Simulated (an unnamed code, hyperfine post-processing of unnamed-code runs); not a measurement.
# Hyperfine shifts in LiMnF4 from spin-polarised DFT

Aim: the shifts that the unpaired electrons of Mn give to the NMR lines of 7Li and 19F in LiMnF4 at 330 K.

Main program and level: unnamed code; DFT, PBEsol+U, plane-wave PAW, default files (PAW set soft_2), collinear spin, scalar-relativistic.

**1. The starting structure**

Symmetry: C2/m, No. 12, monoclinic system. The conventional cell has a = 6.563 Å, b = 6.241 Å, c = 3.119 Å, α = 90.00°, β = 93.26°, γ = 90.00°. Nearest to Mn lie 6 F at 1.83 to 2.16 Å. F has 2 Mn at 1.88 to 2.16 Å and 1 Li at 2.00 Å nearest. F has 1 Mn at 1.83 Å and 2 Li at 2.02 Å nearest. Li has 6 F at 2.00 to 2.02 Å nearest. Farther neighbours and most contacts between anions are not listed.

The cell is a computed entry of the Materials Project; it need not be the form that is stable at ambient conditions. The run's cell holds 12 atoms, a multiple of the primitive cell, so that one ion can be reversed against another. The atoms were relaxed beforehand at this level of theory at fixed cell, with all moments parallel.

**2. All moments parallel**

The hyperfine field is read from the state with all Mn moments parallel, which stands for the saturated paramagnet. A Hubbard U holds the open shell closer to the ion than the plain functional does, which changes how much spin reaches the ligands.

Input file input.yaml:

```yaml
crystal:
  lattice:
    - [-0.35518044, 0.0, 6.22751192]
    - [-3.28161359, 3.12049215, 0.0]
    - [-3.28161359, -3.12049215, 0.0]
  atoms:
    - { symbol: Mn, position: [0.25, 0.0, 0.0], spin: 4.0 }
    - { symbol: Mn, position: [0.75, 0.0, 0.0], spin: 4.0 }
    - { symbol: F, position: [0.016687295, 0.19548876, 0.19548876] }
    - { symbol: F, position: [0.516687295, 0.19548876, 0.19548876] }
    - { symbol: F, position: [0.483312705, 0.80451124, 0.80451124] }
    - { symbol: F, position: [0.983312705, 0.80451124, 0.80451124] }
    - { symbol: F, position: [0.25, 0.29304936, 0.70695064] }
    - { symbol: F, position: [0.75, 0.29304936, 0.70695064] }
    - { symbol: F, position: [0.25, 0.70695064, 0.29304936] }
    - { symbol: F, position: [0.75, 0.70695064, 0.29304936] }
    - { symbol: Li, position: [0.0, 0.5, 0.5] }
    - { symbol: Li, position: [0.5, 0.5, 0.5] }
magnetization:
  spin_polarized: true
kpoints:
  mp_grid: { grid: [4, 5, 5] }
scf:
  lower_state_search: "off"
  occupations: { method: fermi_dirac, width: 0.02 }
hamiltonian:
  xc: pbesol
  hubbard: [{ species: Mn, l: d, u_eff: 3.9 }]
output:
  efg:
    contact_densities: true
    quadrupole_moments_barn: { Mn: 0.33, Li: -0.0401 }
  forces: false
  write_density: true
  write_potential: true
  elf: true
  volumetric_format: npy
```

The run is started by

```console
dft run input.yaml --threads 4 --pin off --max-ram 8192MiB --backend cpu --events-out ev --progress --plain --runs-dir out
```

Numbers of over 12 decimals in the logs are rounded to 6 here.

Log:

```text
[a pick of lines, long numbers rounded; other set-up, energy and force rows are left out]
Functional definition: PBEsol
Crystal: 12 atoms, lattice volume = 127.543 Å³
Basis set: ecut = 420 eV, 2519 PW (Γ)
Symmetry: 8 space group operations
Magnetic group: BNS 12.58 (UNI 65), of the structure as read, at distance tolerance 5.0e-5 Å
k-points: 33 of 100
Functional: x = pbesol(κ = 0.804, μ = 0.123457), c = pbesol(β = 0.046)
SCF iter   1: F=—  HF=-14595.017957 eV  |F-HF|=—  |Δ(HF+E_count)|=         —  Δρ=4.63e-1 (↑2.00e-1 ↓4.63e-1)  dr2=5.76e2  dr2_m=2.33e1  M=3.278 μB ∫|m|=3.279 μB  β_m=0.30  ethr=3.10e-3  ⟨swp⟩=6.0  Hψ=15631  notcnv=0  defer=12
preconditioner: auto → Kerker (q_TF=auto, 2.584 Å⁻¹)  [metal: Δε(μ)=0.004 eV  Ē_g=15.393 eV  σ=0.020 eV  W_gap=0.05  n_scr=36 (ndim 8)  ℏωp=27.9 eV  f_vac=0.000  D(μ)=32.19/eV (n_scr^D=656)]
SCF iter   2: F=—  HF=-14555.850992 eV  |F-HF|=—  |Δ(HF+E_count)|=    3.92e1  Δρ=9.79e-2 (↑9.52e-2 ↓9.79e-2)  dr2=2.30e1  dr2_m=9.09e-1  M=8.000 μB ∫|m|=8.284 μB  β_m=0.30  ethr=3.10e-3  ⟨swp⟩=4.3  Hψ=12827  notcnv=1  defer=375
preconditioner: auto → Resta (q_TF=auto, 2.584 Å⁻¹)  ε∞=3.5  [insulator: Δε(μ)=0.901 eV  Ē_g=17.491 eV  σ=0.020 eV  W_gap=1.00  n_scr=36 (ndim 8)  ℏωp=27.9 eV  f_vac=0.000  D(μ)=0.00/eV (n_scr^D=0)  ε∞_Penn≈3.5]
SCF iter   3: F=—  HF=-14552.115957 eV  |F-HF|=—  |Δ(HF+E_count)|=    3.74e0  Δρ=5.88e-2 (↑4.80e-2 ↓5.88e-2)  dr2=6.34e0  dr2_m=5.72e-1  M=8.000 μB ∫|m|=8.344 μB  β_m=0.30  ethr=3.10e-3  ⟨swp⟩=3.4  Hψ=8720  notcnv=0  defer=511
SCF iter   4: F=—  HF=-14551.627388 eV  |F-HF|=—  |Δ(HF+E_count)|=   4.89e-1  Δρ=3.02e-2 (↑2.36e-2 ↓3.02e-2)  dr2=8.92e-1  dr2_m=4.00e-1  M=8.000 μB ∫|m|=8.403 μB  β_m=0.41  ethr=3.10e-3  ⟨swp⟩=3.1  Hψ=8533  notcnv=0  defer=537
SCF iter   5: F=—  HF=-14552.424913 eV  |F-HF|=—  |Δ(HF+E_count)|=   7.98e-1  Δρ=1.47e-2 (↑1.11e-2 ↓1.47e-2)  dr2=2.20e-1  dr2_m=1.04e-1  M=8.000 μB ∫|m|=8.384 μB  β_m=0.61  ethr=9.69e-4  ⟨swp⟩=3.0  Hψ=8547  notcnv=0  defer=543
SCF iter   6: F=—  HF=-14552.812017 eV  |F-HF|=—  |Δ(HF+E_count)|=   3.87e-1  Δρ=3.44e-3 (↑3.44e-3 ↓2.22e-3)  dr2=2.88e-2  dr2_m=1.86e-3  M=8.000 μB ∫|m|=8.334 μB  β_m=0.72  ethr=2.39e-4  ⟨swp⟩=3.0  Hψ=7562  notcnv=0  defer=543
SCF iter   7: F=—  HF=-14552.812075 eV  |F-HF|=—  |Δ(HF+E_count)|=   5.86e-5  Δρ=1.85e-3 (↑1.85e-3 ↓1.69e-3)  dr2=9.17e-3  dr2_m=3.22e-4  M=8.000 μB ∫|m|=8.321 μB  β_m=0.65  ethr=3.13e-5  ⟨swp⟩=2.8  Hψ=7007  notcnv=0  defer=543
SCF iter   8: F=—  HF=-14552.810972 eV  |F-HF|=—  |Δ(HF+E_count)|=   1.10e-3  Δρ=5.40e-4 (↑3.92e-4 ↓5.40e-4)  dr2=7.66e-4  dr2_m=9.57e-5  M=8.000 μB ∫|m|=8.316 μB  β_m=0.82  ethr=9.97e-6  ⟨swp⟩=2.0  Hψ=6651  notcnv=0  defer=543
SCF iter   9: F=—  HF=-14552.811631 eV  |F-HF|=—  |Δ(HF+E_count)|=   6.59e-4  Δρ=3.11e-4 (↑2.92e-4 ↓3.11e-4)  dr2=2.00e-4  dr2_m=2.63e-5  M=8.000 μB ∫|m|=8.311 μB  β_m=0.80  ethr=8.32e-7  ⟨swp⟩=2.0  Hψ=6414  notcnv=0  defer=543
SCF iter  10: F=—  HF=-14552.811684 eV  |F-HF|=—  |Δ(HF+E_count)|=   5.36e-5  Δρ=1.09e-4 (↑1.09e-4 ↓6.18e-5)  dr2=2.32e-5  dr2_m=1.24e-6  M=8.000 μB ∫|m|=8.309 μB  β_m=0.90  ethr=2.18e-7  ⟨swp⟩=2.0  Hψ=5617  notcnv=0  defer=543
SCF iter  11: F=—  HF=-14552.811685 eV  |F-HF|=—  |Δ(HF+E_count)|=   9.94e-7  Δρ=2.47e-5 (↑2.47e-5 ↓1.32e-5)  dr2=9.89e-7  dr2_m=1.29e-7  M=8.000 μB ∫|m|=8.308 μB  β_m=0.95  ethr=2.52e-8  ⟨swp⟩=2.5  Hψ=6118  notcnv=0  defer=543
iter 12 met the thresholds in force, and the SCF goes on: an eigenvalue changes by 0.56 meV, over its tolerance of 0.50 meV (output.eigenvalues, Limitations)
SCF iter  12: F=-14552.811686 eV  HF=-14552.811686 eV  |F-HF|=1.03e-8  |Δ(HF+E_count)|=   3.92e-7  Δρ=6.97e-6 (↑6.97e-6 ↓2.14e-6)  dr2=4.17e-8  dr2_m=1.59e-8  M=8.000 μB ∫|m|=8.309 μB  β_m=0.97  ethr=1.09e-10  ⟨swp⟩=9.8  Hψ=18527  notcnv=0
iter 13 met the thresholds in force, and the SCF goes on: an eigenvalue changes by 0.12 meV, over its tolerance of 0.06 meV (output.eigenvalues, Limitations)
SCF iter  13: F=-14552.811686 eV  HF=-14552.811686 eV  |F-HF|=2.49e-9  |Δ(HF+E_count)|=   4.53e-8  Δρ=1.44e-6 (↑1.44e-6 ↓1.12e-6)  dr2=3.69e-9  dr2_m=6.32e-10  M=8.000 μB ∫|m|=8.309 μB  β_m=1.00  ethr=4.53e-11  ⟨swp⟩=1.0  Hψ=10874  notcnv=0
SCF iter  14: F=-14552.811686 eV  HF=-14552.811686 eV  |F-HF|=3.55e-8  |Δ(HF+E_count)|=   8.95e-9  Δρ=3.46e-6 (↑3.46e-6 ↓2.49e-6)  dr2=3.65e-8  dr2_m=6.41e-10  M=8.000 μB ∫|m|=8.309 μB  ethr=4.01e-12  ⟨swp⟩=1.0  Hψ=10941  notcnv=0
SCF 1 converged in 14 iterations: F = -14552.811686 eV  dr2 = 3.65e-8
SCF converged after 14 iterations
an eigenvalue changed by more than its tolerance at an iteration that met the thresholds in force, so the SCF went on 2 times, its first undamped step at iteration 13: the last check found none over its tolerance
Magnetization: 8.0000 μB (50.0000 up, 42.0000 down)
Absolute magnetization: 8.3297 μB (∫|ρ↑−ρ↓|, with the PAW one-centre terms)
Per-site moments (μB) at R_I (Å): [(3.242183, 0.754428), (3.242183, 0.754428), (0.038750, 0.777373), (0.038750, 0.777373), (0.038750, 0.777373), (0.038750, 0.777373), (0.00318069, 0.754428), (0.00318069, 0.754428), (0.00318069, 0.754428), (0.00318069, 0.754428), (0.00125307, 0.823085), (0.00125307, 0.823085)]
Free energy (F): -14552.811686 eV
Fermi energy:    4.660399 eV
--- PAW observables at the nuclei: V_zz in 10²¹ V/m², potentials from the cell's mean, atoms counted from 1 ---
  atom   1  Mn V_zz =    -2.859940   η = 0.2978   by run symmetry: allowed   C_q = -22.8205 MHz
            electrostatic potential = -3022.285590 V   contact ρ = 87587.984115 e/Å³   contact ρ_s (e/Å³): all electrons -2.771191, valence +5.751492
  atom   2  Mn V_zz =    -2.859940   η = 0.2978   by run symmetry: allowed   C_q = -22.8205 MHz
            electrostatic potential = -3022.285590 V   contact ρ = 87587.984115 e/Å³   contact ρ_s (e/Å³): all electrons -2.771191, valence +5.751492
  atom   3  F  V_zz =    +8.798477   η = 0.9746   by run symmetry: allowed
            electrostatic potential = -735.398073 V   contact ρ = 3109.480375 e/Å³   contact ρ_s (e/Å³): all electrons +0.554576, valence +0.660978
  atom   4  F  V_zz =    +8.798477   η = 0.9746   by run symmetry: allowed
            electrostatic potential = -735.398073 V   contact ρ = 3109.480375 e/Å³   contact ρ_s (e/Å³): all electrons +0.554576, valence +0.660978
  atom   5  F  V_zz =    +8.798477   η = 0.9746   by run symmetry: allowed
            electrostatic potential = -735.398073 V   contact ρ = 3109.480375 e/Å³   contact ρ_s (e/Å³): all electrons +0.554576, valence +0.660978
  atom   6  F  V_zz =    +8.798477   η = 0.9746   by run symmetry: allowed
            electrostatic potential = -735.398073 V   contact ρ = 3109.480375 e/Å³   contact ρ_s (e/Å³): all electrons +0.554576, valence +0.660978
  atom   7  F  V_zz =   +11.150632   η = 0.2796   by run symmetry: allowed
            electrostatic potential = -735.694382 V   contact ρ = 3109.192468 e/Å³   contact ρ_s (e/Å³): all electrons +0.024060, valence +0.033532
  atom   8  F  V_zz =   +11.150632   η = 0.2796   by run symmetry: allowed
            electrostatic potential = -735.694382 V   contact ρ = 3109.192468 e/Å³   contact ρ_s (e/Å³): all electrons +0.024060, valence +0.033532
  atom   9  F  V_zz =   +11.150632   η = 0.2796   by run symmetry: allowed
            electrostatic potential = -735.694382 V   contact ρ = 3109.192468 e/Å³   contact ρ_s (e/Å³): all electrons +0.024060, valence +0.033532
  atom  10  F  V_zz =   +11.150632   η = 0.2796   by run symmetry: allowed
            electrostatic potential = -735.694382 V   contact ρ = 3109.192468 e/Å³   contact ρ_s (e/Å³): all electrons +0.024060, valence +0.033532
  atom  11  Li V_zz =    +0.022686   η = 0.4709   by run symmetry: allowed   C_q = -0.0220 MHz
            electrostatic potential = -167.953932 V   contact ρ = 92.897195 e/Å³   contact ρ_s (e/Å³): all electrons +0.008361, valence +0.008356
  atom  12  Li V_zz =    +0.022686   η = 0.4709   by run symmetry: allowed   C_q = -0.0220 MHz
            electrostatic potential = -167.953932 V   contact ρ = 92.897195 e/Å³   contact ρ_s (e/Å³): all electrons +0.008361, valence +0.008356
--- Band table (eV; the first three rows and the last of 66) ---
  k-point 0 ↑: bands = ["-77.2610", "-77.2586", "-46.2264", "-46.2237", "-46.1817", "-46.1624", "-45.8499", "-45.8351", "-37.8072", "-37.7979", "-18.5647", "-18.0300", "-18.0078", "-17.7953", "-17.7827", "-17.6000", "-17.4542", "-17.3557", "-2.5252", "-2.2302", "-2.1218", "-2.1117", "-2.0944", "-1.5373", "-1.4746", "-1.2009", "-0.9012", "-0.8271", "-0.4380", "-0.2026", "-0.0670", "0.1677", "0.3631", "0.4452", "0.6368 [...]
  k-point 1 ↑: bands = ["-77.2610", "-77.2586", "-46.2264", "-46.2237", "-46.1817", "-46.1624", "-45.8499", "-45.8351", "-37.8071", "-37.7979", "-18.5161", "-18.0276", "-17.9981", "-17.8282", "-17.7516", "-17.5883", "-17.4912", "-17.4017", "-2.4767", "-2.2278", "-2.1944", "-2.0110", "-1.9466", "-1.5573", "-1.4455", "-1.1810", "-0.8985", "-0.8490", "-0.5232", "-0.2277", "-0.0393", "0.0867", "0.4553", "0.5437", "0.5668 [...]
  k-point 2 ↑: bands = ["-77.2610", "-77.2586", "-46.2265", "-46.2238", "-46.1817", "-46.1624", "-45.8499", "-45.8351", "-37.8071", "-37.7980", "-18.4193", "-18.0215", "-17.9885", "-17.8970", "-17.6550", "-17.5909", "-17.5317", "-17.5183", "-2.4912", "-2.3218", "-2.2070", "-1.8050", "-1.7449", "-1.3509", "-1.1843", "-1.0767", "-0.8618", "-0.8016", "-0.7259", "-0.5129", "-0.4708", "0.0725", "0.2550", "0.5210", "0.6399 [...]
  k-point 32 ↓: bands = ["-73.0068", "-73.0068", "-42.4123", "-42.4123", "-42.1451", "-42.1451", "-41.1937", "-41.1937", "-37.7999", "-37.7999", "-18.0477", "-18.0477", "-17.7741", "-17.7741", "-17.6829", "-17.6829", "-17.4440", "-17.4440", "-1.3027", "-1.3027", "-1.0423", "-1.0423", "-0.6916", "-0.6916", "-0.3246", "-0.3246", "0.0214", "0.0214", "0.6483", "0.6483", "0.7830", "0.7830", "1.0819", "1.0819", "1.2952", "1.2952", "1.5417", "1.5417", "1.7177", "1.7177", "1.9317", "1.9317", "7.8933", "7.8933", "8.0850", "8.0850", "8.1239", "8.1239", "8.5830", "8.5830", "8.7650", "8.7650", "14.1837", "14.1837", "14.9187", "14.9187", "15.7165", "15.7165", "16.9932", "16.9932", "18.6962", "18.6962"]
Occupation matrices written to <dir>
```

Elapsed: 17 s, on 4 threads of Arm Neoverse V2, shared host; peak memory 0.81 GiB.

The cell holds 8.00 μB on 2 Mn, so S = 2.00. The contact field is B = (2μ₀/3) μB ρ_s, 7.769 T for 1 e/Å³, and A_iso = γB/(2πS) sums over all ions. The valence part leaves out the polarisation of the shells that the files keep in the core (H has none; for Li and Na most or all inner electrons count as valence):

```tsv
site	atom	atoms in cell	links to Mn	field (T)	valence part (T)	A_iso (MHz)
Li	11	2	8 Mn through links of 127 to 133° (8)	0.0650	0.0649	0.537
F(1)	3	4	bonded to 2 Mn at 1.88 to 2.16 Å	4.31	5.14	86.3
F(2)	7	4	bonded to 1 Mn at 1.83 Å	0.187	0.261	3.75
```

Spin density in the bc plane at fractional x = 0.000, with atoms of F and Li within 0.2 Å of it.

Ten even steps from '0' (0.00 e/Å³) to '9' (0.18 e/Å³), each cell a mean:
```
00000000000100
00000000002740
00000000001771
00000000000120
00000000000000
00000000000000
00000000000000
00000000000000
00000000000000
00100000000000
02700000000000
02971000000000
00220000000000
00000000000000
```
Columns run along b (4.5 Å), rows up along c (4.5 Å). Atoms in or near the plane, at fractional coordinates: F at (0.20, 0.20), F at (0.80, 0.80), Li at (0.50, 0.50).

**3. Spin flips**

Above the ordering point the moments are not free: their couplings set the Weiss constant, which scales every shift. Reversing one ion measures these couplings, and shows at once how much of each shift that ion sends.

input.yaml, as its differences from that of step 2:

```diff
@@ -6,4 +6,4 @@
   atoms:
-    - { symbol: Mn, position: [0.25, 0.0, 0.0], spin: 4.0 }
-    - { symbol: Mn, position: [0.75, 0.0, 0.0], spin: 4.0 }
+    - { symbol: Mn, position: [0.25, 0.0, 0.0], spin: -3.2 }
+    - { symbol: Mn, position: [0.75, 0.0, 0.0], spin: 3.2 }
     - { symbol: F, position: [0.016687295, 0.19548876, 0.19548876] }
@@ -33,5 +33 @@
   forces: false
-  write_density: true
-  write_potential: true
-  elf: true
-  volumetric_format: npy
```

Log:

```text
[a pick of lines, long numbers rounded; other set-up, energy and force rows are left out]
[...]
atom   1  Mn V_zz =    -2.975801   η = 0.4036   by run symmetry: allowed   C_q = -23.7450 MHz
[...]
atom   2  Mn V_zz =    -2.976216   η = 0.4034   by run symmetry: allowed   C_q = -23.7483 MHz
[...]
atom   3  F  V_zz =    -8.690332   η = 0.9954   by run symmetry: allowed
[...]
atom   4  F  V_zz =    -8.690263   η = 0.9954   by run symmetry: allowed
[...]
atom   5  F  V_zz =    -8.690332   η = 0.9954   by run symmetry: allowed
[...]
atom   6  F  V_zz =    -8.690263   η = 0.9954   by run symmetry: allowed
[...]
atom   7  F  V_zz =   +11.111697   η = 0.2812   by run symmetry: allowed
[...]
atom   8  F  V_zz =   +11.111426   η = 0.2812   by run symmetry: allowed
[...]
atom   9  F  V_zz =   +11.111697   η = 0.2812   by run symmetry: allowed
[...]
atom  10  F  V_zz =   +11.111426   η = 0.2812   by run symmetry: allowed
[...]
atom  11  Li V_zz =    +0.022623   η = 0.4934   by run symmetry: allowed   C_q = -0.0219 MHz
[...]
atom  12  Li V_zz =    +0.022623   η = 0.4934   by run symmetry: allowed   C_q = -0.0219 MHz
[...]
Occupation matrices written to <dir>
```

Run time: 12 s. Hardware: 4 threads; peak memory 0.81 GiB.

The parallel state has -14552.8117 eV at zero smearing. Each flip reverses one ion with all its periodic images. It gives an energy and, by half the change of the contact field, the share of that set of ions in each shift at 330 K (ppm; atoms of one site can get unlike shares):

```tsv
atom reversed	energy (eV)	change (meV)	Li	F(1)	F(2)
Mn1	-14552.7983	13.4	132	3080 / 14500	160 / 601
```

In mean-field theory Θ = ΔE (S + 1) / (6 S k_B): Θ = 39 K. Couplings between an ion and its own images are missing, but in this cell they lie beyond the nearest magnetic neighbours. Θ = 0 is used for the shifts.

**4. Other levels of theory**

Spin transfer to the ligands hangs on how far the functional delocalises the open shell, so other levels show how much the fields depend on it.

Contact fields (T) with all moments parallel; times on 4 threads of Arm Neoverse V2, shared host. B3LYP ran on a 3×3×3 mesh, against 4×5×5 for the first row.

```tsv
level	moment (μB)	time	Li	F(1)	F(2)
PBEsol +U Mn 3.9 eV	8.00	17 s	0.0650	4.31	0.187
PBEsol +U Mn 5 eV	8.00	15 s	0.0560	4.07	0.112
LDA +U Mn 3.9 eV	8.00	14 s	0.0658	4.00	-0.0657
B3LYP	8.00	41 s	0.0753	5.15	0.701
```

**5. Scaling to the paramagnet**

The shift is δ = B · g μB (S + 1) / (3 k_B (T − Θ)) with g = 2; at 330 K and Θ = 0 K one tesla gives 4071 ppm. The anisotropy is a sum over point dipoles on the Mn ions, scaled alike; on atoms bound to Mn, spin in their own p shell adds an anisotropy that this leaves out.

```tsv
site	nucleus	δ_iso (ppm)	with the calculated Θ	reduced anisotropy (ppm)	asymmetry
Li	7Li	264	300	-756	0.47
F(1)	19F	17500	19900	-3340	0.92
F(2)	19F	761	862	4490	0.07
```

The reduced anisotropy is δ_zz − δ_iso, with zz the principal value farthest from δ_iso. The Weiss constant adds its own doubt: exchange couplings from semilocal functionals with a U can miss even their sign, and a Θ lower by 100 K would lower every shift by 23 %.

**6. Outcome**

| Item | Value |
| --- | --- |
| spin of Mn | 2.00 |
| Weiss constant, mean field (rough, not used) | 39 K |
| 7Li contact shift at 330 K, Θ = 0 K | 264 ppm |
| 19F contact shift at 330 K, Θ = 0 K | 17500, 761 ppm |

What this shows: At 330 K the Mn moments shift 7Li on Li by 264 ppm, 19F on F(1) by 17500 ppm and 19F on F(2) by 761 ppm, scaled with a pure Curie law. No measured Weiss constant is at hand, and the one from single flips is too rough to scale with, so the shifts are given for a pure Curie law; each 30 K of Θ would move them by about 9 %. The calculated Θ of 39 K would multiply them by 1.13. Over the levels shown that keep the moment, the field at Li runs from 0.0560 T (PBEsol +U Mn 5 eV) to 0.0753 T (B3LYP); among the sites in the table it changes sign at F(2). On F(2) the levels differ even in sign, so neither size nor sign of that shift is settled. 2 further runs of this session (trial settings, or flips that did not finish) are not shown. All this holds only well above the ordering temperature and the strongest exchange, neither of which is computed. The orbital (chemical) shift and the pseudocontact shift from g anisotropy are not included. For anions bound to the magnetic ion the point-dipole anisotropy lacks the spin in their own p orbitals, and their lines are broad and relax fast. On F(2) total and valence fields differ by over a quarter of the total (by up to 0.39 times the total); that core part hangs on the functional and on the program's treatment of the cores, and where it exceeds the total neither size nor sign of the shift is settled. The dipole sum is for a spherical crystallite; bulk susceptibility, which broadens real lines, and quadrupolar couplings are left out.

[Logs are printed without paths, hosts, clocks, repeated set-up lines and the standing remarks that a program may print on its own settings, such as how far it seeks lower states.]

[Hosts, paths, dates, database ids (printed as entryN), source tags and the programs' standing remarks are cut or masked in the printed files.]
